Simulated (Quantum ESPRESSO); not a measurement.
# E(M) of NaVF3, part 2 of 2

Aim: the energy of NaVF3 as a function of the total spin moment of its primitive cell.

Quantum ESPRESSO 7.5; PBE with U = 3.2 eV on V d (ortho-atomic projectors); plane waves with GBRV 1.5 PBE potentials, no spin-orbit coupling.

So far, absolute magnetization (μB): step 2 (the free run) 3.05.

### Step 4. Moment fixed at 0.675 μB

File pw.in:

```
&CONTROL
  calculation = 'scf'
  prefix = 'pwscf'
  outdir = './tmp'
  pseudo_dir = './pseudo'
  disk_io = 'nowf'
/
&SYSTEM
  ibrav = 0
  nat = 5
  ntyp = 3
  ecutwfc = 40
  ecutrho = 280
  nbnd = 33
  occupations = 'smearing'
  smearing = 'fd'
  degauss = 0.00999582
  nspin = 2
  starting_magnetization(1) = 0
  starting_magnetization(2) = 0.0519
  starting_magnetization(3) = 0
  tot_magnetization = 0.675
/
&ELECTRONS
  conv_thr = 1d-08
  electron_maxstep = 150
  mixing_beta = 0.3
/
ATOMIC_SPECIES
Na     22.9898 na_pbe_v1.5.uspp.F.UPF
V      50.9415 v_pbe_v1.4.uspp.F.UPF
F      18.9984 f_pbe_v1.4.uspp.F.UPF
CELL_PARAMETERS angstrom
   4.1678370000    0.0000000000    0.0000000000
   0.0000000000    4.1678370000    0.0000000000
   0.0000000000    0.0000000000    4.1678370000
ATOMIC_POSITIONS crystal
Na      0.0000000000    0.0000000000    0.0000000000
V       0.5000000000    0.5000000000    0.5000000000
F       0.0000000000    0.5000000000    0.5000000000
F       0.5000000000    0.0000000000    0.5000000000
F       0.5000000000    0.5000000000    0.0000000000
K_POINTS automatic
6 6 6 0 0 0
HUBBARD {ortho-atomic}
U V-3d 3.2000
```

Launch:

```console
OMP_NUM_THREADS=1 mpirun -n 2 pw.x -nk 2 -in pw.in > pw.out
```

The log of the run:

```text
     [... lines left out ...]
Program PWSCF v.7.5 starts
     [... lines left out ...]
     number of atoms/cell      =            5
     [... lines left out ...]
     number of electrons       =        43.00 (up:  21.84, down:  21.16)
     number of Kohn-Sham states=           33
     kinetic-energy cutoff     =      40.0000  Ry
     charge density cutoff     =     280.0000  Ry
     scf convergence threshold =      1.0E-08
     [... lines left out ...]
     48 Sym. Ops., with inversion, found
     [... lines left out ...]
     number of k points=    20  Fermi-Dirac smearing, width (Ry)=  0.0100
     [... lines left out ...]
     iteration # 10     ecut=    40.00 Ry     beta= 0.30
     [... lines left out ...]
     Magnetic moment per site  (integrated on atomic sphere of radius R)
     atom   1 (R=0.292)  charge=  8.0701  magn= -0.0235
     atom   2 (R=0.206)  charge= 10.1107  magn=  0.6140
     atom   3 (R=0.206)  charge=  6.6560  magn= -0.0034
     atom   4 (R=0.206)  charge=  6.6560  magn= -0.0034
     atom   5 (R=0.206)  charge=  6.6560  magn= -0.0034
     [... lines left out ...]
     Tr[ns(  2)] (up, down, total) =   2.16032  1.37415  3.53448
     [... lines left out ...]
     the spin up/dw Fermi energies are     6.6554    7.9724 ev
!    total energy              =    -386.41140157 Ry
     estimated scf accuracy    <          3.2E-09 Ry
     smearing contrib. (-TS)   =      -0.02736992 Ry
     [... lines left out ...]
     total magnetization       =     0.67 Bohr mag/cell
     absolute magnetization    =     0.86 Bohr mag/cell
     convergence has been achieved in  10 iterations
```

Run time: 16 s. Hardware: 2 MPI ranks of Arm Neoverse V2, shared host; peak memory 0.27 GiB; 32 s of CPU time.

Spin moment in the atom's sphere by atom:

```
atom  spin moment in the atom's sphere (μB)
 Na1                                 -0.024
  V2                                  0.614
  F3                                 -0.003
  F4                                 -0.003
  F5                                 -0.003
```

Read from the output:

```yaml
magnetization: 0.675 μB
absolute_magnetization: 0.859 μB
half_the_difference_of_the_two_fermi_energies: -658.5 meV
```

### Step 5. Moment fixed at 1.35 μB

pw.in, as its differences from that of step 4:

```diff
@@ -19,5 +19,5 @@
   starting_magnetization(1) = 0
-  starting_magnetization(2) = 0.0519
+  starting_magnetization(2) = 0.1038
   starting_magnetization(3) = 0
-  tot_magnetization = 0.675
+  tot_magnetization = 1.35
 /
```

The log of the run:

```text
     [... lines left out ...]
Program PWSCF v.7.5 starts
     [... lines left out ...]
     number of atoms/cell      =            5
     [... lines left out ...]
     number of electrons       =        43.00 (up:  22.18, down:  20.82)
     number of Kohn-Sham states=           33
     kinetic-energy cutoff     =      40.0000  Ry
     charge density cutoff     =     280.0000  Ry
     scf convergence threshold =      1.0E-08
     [... lines left out ...]
     48 Sym. Ops., with inversion, found
     [... lines left out ...]
     number of k points=    20  Fermi-Dirac smearing, width (Ry)=  0.0100
     [... lines left out ...]
     iteration # 12     ecut=    40.00 Ry     beta= 0.30
     [... lines left out ...]
     Magnetic moment per site  (integrated on atomic sphere of radius R)
     atom   1 (R=0.292)  charge=  8.0857  magn= -0.0415
     atom   2 (R=0.206)  charge= 10.0908  magn=  1.2101
     atom   3 (R=0.206)  charge=  6.6567  magn= -0.0071
     atom   4 (R=0.206)  charge=  6.6567  magn= -0.0071
     atom   5 (R=0.206)  charge=  6.6567  magn= -0.0071
     [... lines left out ...]
     Tr[ns(  2)] (up, down, total) =   2.50208  0.95733  3.45941
     [... lines left out ...]
     the spin up/dw Fermi energies are     5.8362    8.4093 ev
!    total energy              =    -386.45956823 Ry
     estimated scf accuracy    <          3.5E-10 Ry
     smearing contrib. (-TS)   =      -0.02381174 Ry
     [... lines left out ...]
     total magnetization       =     1.35 Bohr mag/cell
     absolute magnetization    =     1.68 Bohr mag/cell
     convergence has been achieved in  12 iterations
```

Elapsed: 19 s, on 2 MPI ranks; peak memory 0.27 GiB; 37 s of CPU time.

Numbers from this step:

```yaml
magnetization: 1.35 μB
absolute_magnetization: 1.678 μB
half_the_difference_of_the_two_fermi_energies: -1287 meV
largest_moment: 1.210 μB
```

### Step 6. E(M)

The runs not shown differ in the target, the start and the number of states alone. The point at 3.00 μB is the free run, entered with slope zero.

Energy over the lowest against total spin moment:

```
total spin moment (μB a cell)  energy over the lowest (meV a cell)
                         0.00                                 3498
                         0.68                                 3271
                         1.35                                 2616
                         2.02                                 1536
                         2.70                                  300
                         3.00                                    0
                         3.38                                 1145
                         4.05                                 3655
```

dE/dM against total spin moment:

```
total spin moment (μB a cell)  dE/dM (meV/μB)
                         0.00         -0.0464
                         0.68            -659
                         1.35           -1287
                         2.02           -1890
                         2.70           -1448
                         3.00               0
                         3.38            3430
                         4.05            3975
```

The largest site moment by total spin moment:

```
total spin moment (μB a cell)  largest site moment (μB)
                         0.00                    1.4e-5
                         0.68                     0.614
                         1.35                      1.21
                         2.02                      1.83
                         2.70                      2.18
                         3.00                      2.26
                         3.38                      2.26
                         4.05                      2.32
```

### Step 7. Results

```
moment of the free run      : 3.00 μB a cell
energy at zero total moment : 3498 meV a cell over the lowest
```

At zero total moment the site moments vanish, so the 3498 meV a cell is the energy of forming them, the change of the Hubbard energy included. The points show one minimum alone. The free run has a whole-number moment, and the slope goes from -1448 to 3430 meV/μB between its neighbours: a kink, as where a spin channel has a gap, so no stiffness is given. The cell holds one seeded atom, so opposed orders, which may lie lower, cannot form in it. Energies are free energies at an electronic temperature of 1580 K, which lowers moments and differences where the moments are itinerant.

[Logs and program files are shortened in this print: banners, set-up blocks, solver, clock and traceback lines can be left out without a mark of their own.]

[Logs are printed without paths, hosts, clocks, repeated set-up lines and the standing remarks that a program may print on its own settings, such as how far it seeks lower states.]

[Hosts, paths, dates, database ids (printed as entryN), source tags and the programs' standing remarks are cut or masked in the printed files.]

[Where a cell is said to come from a database of computed structures, the database is the Materials Project.]
